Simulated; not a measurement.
# Preparing K2S (Fm-3m) as a host crystal, part 2 of 3

Before any defect goes in: K2S (Fm-3m) at rest, and how it screens a charge.

Plane-wave PAW DFT, PBE; relaxation of the host's cell and atoms; PAW set soft_1 (the session's first sound run).

So far, mean electronic dielectric tensor: step 3 (dielectric tensors of the host) 3.15.

## 4. Defect free supercell relaxed in its symmetry

This cell, the one that will hold the defects, is built from the relaxed host. Symmetry fixes every atom, so this run gives the energy of the symmetric cell at the supercell's k-points, the reference for the test of stability.

This step: plane-wave PAW DFT, PBE; relaxation of the defect-free supercell in its symmetry; PAW set soft_1.

System of this step: K2S (Fm-3m). The cell holds 48 atoms: 32 K and 16 S. Its edges and angles: a = 12.925 Å, b = 12.925 Å, c = 12.925 Å, α = 109.5°, β = 109.5°, γ = 109.5°.

Contents of pristine.symmetric/input.yaml:

```yaml
crystal:
  lattice:
    - [-7.4622848483, 7.4622848483, 7.4622848483]
    - [7.4622848483, -7.4622848483, 7.4622848483]
    - [7.4622848483, 7.4622848483, -7.4622848483]
  atoms:
    - { symbol: K, position: [0.0, 0.0, 0.25] }
    - { symbol: K, position: [0.0, 0.25, 0.0] }
    - { symbol: K, position: [0.0, 0.5, 0.75] }
    - { symbol: K, position: [0.0, 0.75, 0.5] }
    - { symbol: K, position: [0.25, 0.0, 0.0] }
    - { symbol: K, position: [0.25, 0.25, 0.75] }
    - { symbol: K, position: [0.25, 0.5, 0.5] }
    - { symbol: K, position: [0.25, 0.75, 0.25] }
    - { symbol: K, position: [0.5, 0.0, 0.75] }
    - { symbol: K, position: [0.5, 0.25, 0.5] }
    - { symbol: K, position: [0.5, 0.5, 0.25] }
    - { symbol: K, position: [0.5, 0.75, 0.0] }
    - { symbol: K, position: [0.75, 0.0, 0.5] }
    - { symbol: K, position: [0.75, 0.25, 0.25] }
    - { symbol: K, position: [0.75, 0.5, 0.0] }
    - { symbol: K, position: [0.75, 0.75, 0.75] }
    - { symbol: K, position: [0.0, 0.0, 0.75] }
    - { symbol: K, position: [0.0, 0.25, 0.5] }
    - { symbol: K, position: [0.0, 0.5, 0.25] }
    - { symbol: K, position: [0.0, 0.75, 0.0] }
    - { symbol: K, position: [0.25, 0.0, 0.5] }
    - { symbol: K, position: [0.25, 0.25, 0.25] }
    - { symbol: K, position: [0.25, 0.5, 0.0] }
    - { symbol: K, position: [0.25, 0.75, 0.75] }
    - { symbol: K, position: [0.5, 0.0, 0.25] }
    - { symbol: K, position: [0.5, 0.25, 0.0] }
    - { symbol: K, position: [0.5, 0.5, 0.75] }
    - { symbol: K, position: [0.5, 0.75, 0.5] }
    - { symbol: K, position: [0.75, 0.0, 0.0] }
    - { symbol: K, position: [0.75, 0.25, 0.75] }
    - { symbol: K, position: [0.75, 0.5, 0.5] }
    - { symbol: K, position: [0.75, 0.75, 0.25] }
    - { symbol: S, position: [0.0, 0.0, 0.0] }
    - { symbol: S, position: [0.0, 0.25, 0.75] }
    - { symbol: S, position: [0.0, 0.5, 0.5] }
    - { symbol: S, position: [0.0, 0.75, 0.25] }
    - { symbol: S, position: [0.25, 0.0, 0.75] }
    - { symbol: S, position: [0.25, 0.25, 0.5] }
    - { symbol: S, position: [0.25, 0.5, 0.25] }
    - { symbol: S, position: [0.25, 0.75, 0.0] }
    - { symbol: S, position: [0.5, 0.0, 0.5] }
    - { symbol: S, position: [0.5, 0.25, 0.25] }
    - { symbol: S, position: [0.5, 0.5, 0.0] }
    - { symbol: S, position: [0.5, 0.75, 0.75] }
    - { symbol: S, position: [0.75, 0.0, 0.25] }
    - { symbol: S, position: [0.75, 0.25, 0.0] }
    - { symbol: S, position: [0.75, 0.5, 0.75] }
    - { symbol: S, position: [0.75, 0.75, 0.5] }
basis:
  ecutwfc: 420
  xc_grid: 2
hamiltonian:
  xc: pbe
  pseudopotentials: { kind: paw, paw: { folder: soft_1 } }
kpoints:
  mp_grid: { grid: [1, 1, 1] }
scf:
  occupations: { method: fermi_dirac, width: 0.01 }
  max_iter: 100
  lower_state_search: "off"
output:
  forces: true
relax:
  f_tol: 0.015
  max_steps: 60
  escape_saddle: false
checkpoint:
  write: "../pristine.symmetric.run"
  compress: false
  write_wavefunctions: false
  write_every: 100000
```

Command:

```console
> dft run input.yaml --threads 4 --pin off --max-ram 17899MiB --backend cpu --events-out ev --progress --plain --runs-dir out
```

Numbers of over 12 decimals in the logs are rounded to 6 here.

Log:

```text
[...]
Crystal: 48 atoms, lattice volume = 1662.170 Å³
Basis set: ecut = 420 eV, 32421 PW (Γ), exchange–correlation on 180×180×180 points (8 copies of the dense FFT grid, shifted against one another)
Bands: 240, of which v1, the nominal top of the filled ones, is band 192 counted from 1 (191 counted from 0)
Symmetry: 768 space group operations
[...]
k-points: 1
[...]
SCF iter   1: F=—  HF=-63695.782633 eV  |F-HF|=—  |Δ(HF+E_count)|=         —  Δρ=2.07e-2  dr2=1.04e1  ethr=3.10e-3  ⟨swp⟩=6.0  Hψ=1026  notcnv=0  defer=6
[...]
SCF iter   8: F=-63693.716592 eV  HF=-63693.716592 eV  |F-HF|=1.15e-7  |Δ(HF+E_count)|=   1.39e-5  Δρ=1.00e-6  dr2=2.96e-8  ethr=2.60e-11  ⟨swp⟩=6.0  Hψ=715  notcnv=0
SCF 1 converged in 8 iterations: F = -63693.716592 eV  dr2 = 2.96e-8
[...]
relax step   1: F+E_penalty+E_count = -63693.71659205 eV  Δ(F+E_penalty+E_count) = +0.000e0 eV  max|allowed force component| = 5.842e-25 eV/Å  Δτ_max = 0.0000 Å  (8 SCF iters, accepted)
SCF converged after 8 iterations
Free energy (F): -63693.716592 eV
[...]
Internal energy: -63693.716592 eV  (E = F + TS)
E sigma→0 (E₀):  -63693.716592 eV
Fermi energy:    3.643886 eV
[...]
--- Relaxed structure (1 steps of the walk, 1 accepted, 0 SCFs on fresh bases) ---
  F+E_penalty+E_count = -63693.71659205 eV   max|allowed force component| = 5.842e-25 eV/Å
  atoms:
    - { symbol: K, position: [0.0, 0.0, 0.25] }
    - { symbol: K, position: [0.0, 0.25, 0.0] }
    - { symbol: K, position: [0.0, 0.5, 0.75] }
    - { symbol: K, position: [0.0, 0.75, 0.5] }
    - { symbol: K, position: [0.25, 0.0, 0.0] }
    - { symbol: K, position: [0.25, 0.25, 0.75] }
    - { symbol: K, position: [0.25, 0.5, 0.5] }
    - { symbol: K, position: [0.25, 0.75, 0.25] }
    - { symbol: K, position: [0.5, 0.0, 0.75] }
    - { symbol: K, position: [0.5, 0.25, 0.5] }
    - { symbol: K, position: [0.5, 0.5, 0.25] }
    - { symbol: K, position: [0.5, 0.75, 0.0] }
    - { symbol: K, position: [0.75, 0.0, 0.5] }
    - { symbol: K, position: [0.75, 0.25, 0.25] }
    - { symbol: K, position: [0.75, 0.5, 0.0] }
    - { symbol: K, position: [0.75, 0.75, 0.75] }
    - { symbol: K, position: [0.0, 0.0, 0.75] }
    - { symbol: K, position: [0.0, 0.25, 0.5] }
    - { symbol: K, position: [0.0, 0.5, 0.25] }
    - { symbol: K, position: [0.0, 0.75, 0.0] }
    - { symbol: K, position: [0.25, 0.0, 0.5] }
    - { symbol: K, position: [0.25, 0.25, 0.25] }
    - { symbol: K, position: [0.25, 0.5, 0.0] }
    - { symbol: K, position: [0.250000, 0.75, 0.75] }
    - { symbol: K, position: [0.5, 0.0, 0.25] }
    - { symbol: K, position: [0.5, 0.25, 0.0] }
    - { symbol: K, position: [0.5, 0.5, 0.75] }
    - { symbol: K, position: [0.5, 0.75, 0.5] }
    - { symbol: K, position: [0.75, 0.0, 0.0] }
    - { symbol: K, position: [0.75, 0.250000, 0.75] }
    - { symbol: K, position: [0.75, 0.5, 0.5] }
    - { symbol: K, position: [0.75, 0.75, 0.25] }
    - { symbol: S, position: [0.0, 0.0, 0.0] }
    - { symbol: S, position: [0.0, 0.25, 0.75] }
    - { symbol: S, position: [0.0, 0.5, 0.5] }
    - { symbol: S, position: [0.0, 0.75, 0.25] }
    - { symbol: S, position: [0.25, 0.0, 0.75] }
    - { symbol: S, position: [0.25, 0.25, 0.5] }
    - { symbol: S, position: [0.25, 0.5, 0.25] }
    - { symbol: S, position: [0.25, 0.75, 0.0] }
    - { symbol: S, position: [0.5, 0.0, 0.5] }
    - { symbol: S, position: [0.5, 0.25, 0.25] }
    - { symbol: S, position: [0.5, 0.5, 0.0] }
    - { symbol: S, position: [0.5, 0.75, 0.75] }
    - { symbol: S, position: [0.75, 0.0, 0.25] }
    - { symbol: S, position: [0.75, 0.25, 0.0] }
    - { symbol: S, position: [0.75, 0.5, 0.75] }
    - { symbol: S, position: [0.75, 0.75, 0.5] }
```

The job ended after 6.7 s (4 threads of Arm Neoverse V1, shared host; peak memory 1.5 GiB; 25 s of CPU time).

The forces vanish from the start, and no atom moves.

## 5. Defect free supercell relaxed from displaced atoms

This step: plane-wave PAW DFT, PBE; relaxation of the defect-free supercell from random displacements, a test of the host's stability; PAW set soft_1.

pristine.rattled/input.yaml, as its differences from pristine.symmetric/input.yaml of step 4:

```diff
@@ -70,6 +70,6 @@
   f_tol: 0.015
-  max_steps: 60
-  escape_saddle: false
+  max_steps: 120
+  random_displacement: { amplitude: 0.06, seed: 7303 }
 checkpoint:
-  write: "../pristine.symmetric.run"
+  write: "../pristine.rattled.run"
   compress: false
```

Log:

```text
[...]
Crystal: 48 atoms, lattice volume = 1662.170 Å³
Basis set: ecut = 420 eV, 32421 PW (Γ), exchange–correlation on 180×180×180 points (8 copies of the dense FFT grid, shifted against one another)
Bands: 240, of which v1, the nominal top of the filled ones, is band 192 counted from 1 (191 counted from 0)
Symmetry: 1 space group operations
k-points: 1
[...]
SCF iter   1: F=—  HF=-63695.623091 eV  |F-HF|=—  |Δ(HF+E_count)|=         —  Δρ=2.08e-2  dr2=1.05e1  ethr=3.10e-3  ⟨swp⟩=6.0  Hψ=1030  notcnv=0  defer=10
[...]
SCF iter   8: F=-63693.531488 eV  HF=-63693.531483 eV  |F-HF|=4.19e-6  |Δ(HF+E_count)|=   5.73e-5  Δρ=8.16e-6  dr2=1.79e-6  ethr=1.46e-9  ⟨swp⟩=5.0  Hψ=706  notcnv=0
SCF 1 converged in 8 iterations: F = -63693.531488 eV  dr2 = 1.79e-6
[...]
relax step   1: F+E_penalty+E_count = -63693.53148763 eV  Δ(F+E_penalty+E_count) = +0.000e0 eV  max|allowed force component| = 2.194e-1 eV/Å  Δτ_max = 0.0000 Å  (8 SCF iters, dr2 threshold 5.63e-6 eV, accepted)
[...]
relax step   2: F+E_penalty+E_count = -63693.68461295 eV  Δ(F+E_penalty+E_count) = -1.531e-1 eV  max|allowed force component| = 9.721e-2 eV/Å  Δτ_max = 0.0640 Å  (6 SCF iters, dr2 threshold 3.01e-6 eV, accepted)
relax step   3: F+E_penalty+E_count = -63693.71639248 eV  Δ(F+E_penalty+E_count) = -3.178e-2 eV  max|allowed force component| = 4.226e-3 eV/Å  Δτ_max = 0.0368 Å  (6 SCF iters, dr2 threshold 5.91e-7 eV, accepted)
[...]
SCF iter   2: F=-63693.716393 eV  HF=-63693.716392 eV  |F-HF|=1.13e-7  |Δ(HF+E_count)|=   1.85e-7  Δρ=1.09e-6  dr2=4.02e-8  ethr=2.60e-11  ⟨swp⟩=3.0  Hψ=665  notcnv=0
SCF 4 converged in 2 iterations: F = -63693.716393 eV  dr2 = 4.02e-8
relax step   4: F+E_penalty+E_count = -63693.71639260 eV  Δ(F+E_penalty+E_count) = -1.114e-7 eV  max|allowed force component| = 4.215e-3 eV/Å  Δτ_max = 0.0000 Å  (2 SCF iters, accepted)
SCF converged after 2 iterations
Free energy (F): -63693.716393 eV
[...]
Internal energy: -63693.716393 eV  (E = F + TS)
E sigma→0 (E₀):  -63693.716393 eV
Fermi energy:    3.643943 eV
[...]
--- Forces (eV/Å), atoms counted from 1 ---
  atom   1  K     -0.00022654     0.00054006     0.00036842
  atom   2  K      0.00338520    -0.00281324    -0.00031529
  atom   3  K      0.00070098     0.00166390     0.00083042
  atom   4  K      0.00353181     0.00069592    -0.00092512
  atom   5  K      0.00008535    -0.00125019    -0.00254020
  atom   6  K     -0.00299316     0.00104429     0.00016689
  atom   7  K     -0.00108782    -0.00050169     0.00269071
  atom   8  K     -0.00335419     0.00117112    -0.00137587
  atom   9  K      0.00421544     0.00163270     0.00058265
  atom  10  K     -0.00229833     0.00010697    -0.00028423
  atom  11  K      0.00083215     0.00292662    -0.00066102
  atom  12  K      0.00071201     0.00176621     0.00164315
  atom  13  K     -0.00102907    -0.00219282     0.00187820
  atom  14  K      0.00264980    -0.00093550     0.00117667
  atom  15  K      0.00031381    -0.00016302     0.00038758
  atom  16  K      0.00254711     0.00178637     0.00081072
  atom  17  K      0.00298919    -0.00074770    -0.00067322
  atom  18  K     -0.00160683     0.00057235     0.00042765
  atom  19  K      0.00264397     0.00149981    -0.00166422
  atom  20  K     -0.00176627    -0.00009537    -0.00229987
  atom  21  K     -0.00357936     0.00155865    -0.00026835
  atom  22  K     -0.00034361    -0.00255867    -0.00028848
  atom  23  K     -0.00325531     0.00177337    -0.00004288
  atom  24  K     -0.00394037     0.00124036     0.00131962
  atom  25  K     -0.00285490    -0.00315191    -0.00044107
  atom  26  K      0.00281578     0.00057514    -0.00262901
  atom  27  K     -0.00203882    -0.00248759    -0.00136133
  atom  28  K      0.00119217     0.00195231     0.00224586
  atom  29  K     -0.00084047     0.00020999    -0.00179682
  atom  30  K     -0.00157302    -0.00134117    -0.00098349
  atom  31  K      0.00180528     0.00216395    -0.00248571
  atom  32  K     -0.00190745     0.00215203     0.00090309
  atom  33  S     -0.00177100    -0.00136840     0.00055939
  atom  34  S      0.00149145     0.00063078    -0.00088275
  atom  35  S     -0.00218721    -0.00063816     0.00131558
  atom  36  S      0.00152746     0.00036080    -0.00036315
  atom  37  S      0.00110663    -0.00110499     0.00169856
  atom  38  S      0.00064586     0.00021115     0.00016279
  atom  39  S      0.00125271    -0.00033163     0.00102701
  atom  40  S      0.00152115    -0.00047955     0.00055893
  atom  41  S     -0.00020831    -0.00135190     0.00162368
  atom  42  S      0.00157990     0.00077399    -0.00103092
  atom  43  S      0.00054971    -0.00097516    -0.00024265
  atom  44  S      0.00137037     0.00020275    -0.00121019
  atom  45  S     -0.00034758    -0.00105460     0.00005380
  atom  46  S     -0.00023923    -0.00159492     0.00103583
  atom  47  S     -0.00148163    -0.00107651     0.00140667
  atom  48  S     -0.00050693    -0.00104694    -0.00007154
  max |Σ_I F_I| component: 5.00e-5 eV/Å
--- Relaxed structure (4 steps of the walk, 4 accepted, 0 SCFs on fresh bases) ---
  F+E_penalty+E_count = -63693.71639260 eV   max|allowed force component| = 4.215e-3 eV/Å
  atoms:
    - { symbol: K, position: [-0.000523, -0.000611, 0.250203] }
    - { symbol: K, position: [-0.000212, 0.248993, 6.31259299157666e-5] }
    - { symbol: K, position: [-0.000672, 0.499301, 0.750062] }
    - { symbol: K, position: [-0.000498, 0.749076, 0.499712] }
    - { symbol: K, position: [0.249922, -0.000377, 0.000374] }
    - { symbol: K, position: [0.249499, 0.249608, 0.750424] }
    - { symbol: K, position: [0.249321, 0.499237, 0.500294] }
    - { symbol: K, position: [0.249527, 0.749702, 0.250398] }
    - { symbol: K, position: [0.499413, -0.001057, 0.749803] }
    - { symbol: K, position: [0.499685, 0.249593, 0.500439] }
    - { symbol: K, position: [0.499338, 0.499157, 0.249771] }
    - { symbol: K, position: [0.499325, 0.749338, 5.998151330662005e-5] }
    - { symbol: K, position: [0.749535, -0.000751, 0.500481] }
    - { symbol: K, position: [0.749554, 0.249103, 0.250012] }
    - { symbol: K, position: [0.749635, 0.499418, 0.000243] }
    - { symbol: K, position: [0.749424, 0.749172, 0.749905] }
    - { symbol: K, position: [-0.000336, -0.000986, 0.749973] }
    - { symbol: K, position: [-0.000617, 0.249310, 0.500244] }
    - { symbol: K, position: [-0.000456, 0.499116, 0.249816] }
    - { symbol: K, position: [-0.000326, 0.749611, 0.000223] }
    - { symbol: K, position: [0.249474, -0.000309, 0.500386] }
    - { symbol: K, position: [0.249791, 0.249408, 0.250457] }
    - { symbol: K, position: [0.249354, 0.499616, 0.000301] }
    - { symbol: K, position: [0.249315, 0.749433, 0.750263] }
    - { symbol: K, position: [0.499798, -0.000438, 0.250620] }
    - { symbol: K, position: [0.499740, 0.249254, -0.000142] }
    - { symbol: K, position: [0.499725, 0.499559, 0.750448] }
    - { symbol: K, position: [0.499192, 0.748918, 0.499836] }
    - { symbol: K, position: [0.749585, -0.000716, 9.804870686874745e-5] }
    - { symbol: K, position: [0.749707, 0.249465, 0.750438] }
    - { symbol: K, position: [0.749494, 0.499311, 0.499850] }
    - { symbol: K, position: [0.749342, 0.749412, 0.250118] }
    - { symbol: S, position: [-0.000328, -0.000657, 0.000246] }
    - { symbol: S, position: [-0.000456, 0.249301, 0.750166] }
    - { symbol: S, position: [-0.000566, 0.499297, 0.500138] }
    - { symbol: S, position: [-0.000492, 0.749360, 0.250077] }
    - { symbol: S, position: [0.249532, -0.000748, 0.750098] }
    - { symbol: S, position: [0.249546, 0.249437, 0.500310] }
    - { symbol: S, position: [0.249460, 0.499216, 0.250106] }
    - { symbol: S, position: [0.249561, 0.749433, 0.000267] }
    - { symbol: S, position: [0.499527, -0.000624, 0.500325] }
    - { symbol: S, position: [0.499664, 0.249359, 0.250098] }
    - { symbol: S, position: [0.499521, 0.499372, 0.000164] }
    - { symbol: S, position: [0.499467, 0.749247, 0.750063] }
    - { symbol: S, position: [0.749512, -0.000695, 0.250256] }
    - { symbol: S, position: [0.749634, 0.249184, 0.000116] }
    - { symbol: S, position: [0.749569, 0.499400, 0.750257] }
    - { symbol: S, position: [0.749484, 0.749222, 0.500052] }
```

Wall time 25 s (4 threads); peak memory 1.5 GiB.

Relaxation path:

```
step  energy less that of the first step (eV)  largest force component (eV/Å)
   1                                   0.0000                          0.2194
   2                                  -0.1531                          0.0972
   3                                  -0.1849                          0.0042
   4                                  -0.1849                          0.0042
```

The relaxation ends 3.9 meV an atom lower than the displaced start, with a largest force component of 0.0042 eV/Å.

(Continued in part 3 of 3.)

[Logs are printed without paths, hosts, clocks, repeated set-up lines and the standing remarks that a program may print on its own settings, such as how far it seeks lower states.]

[Hosts, paths, dates, database ids (printed as entryN), source tags and the programs' standing remarks are cut or masked in the printed files.]

[Runs of the host that timed out are not shown.]

[For some hosts the program warned that the k-mesh of the response run may be too coarse for force constants and the static dielectric constant; such warnings are not always shown.]
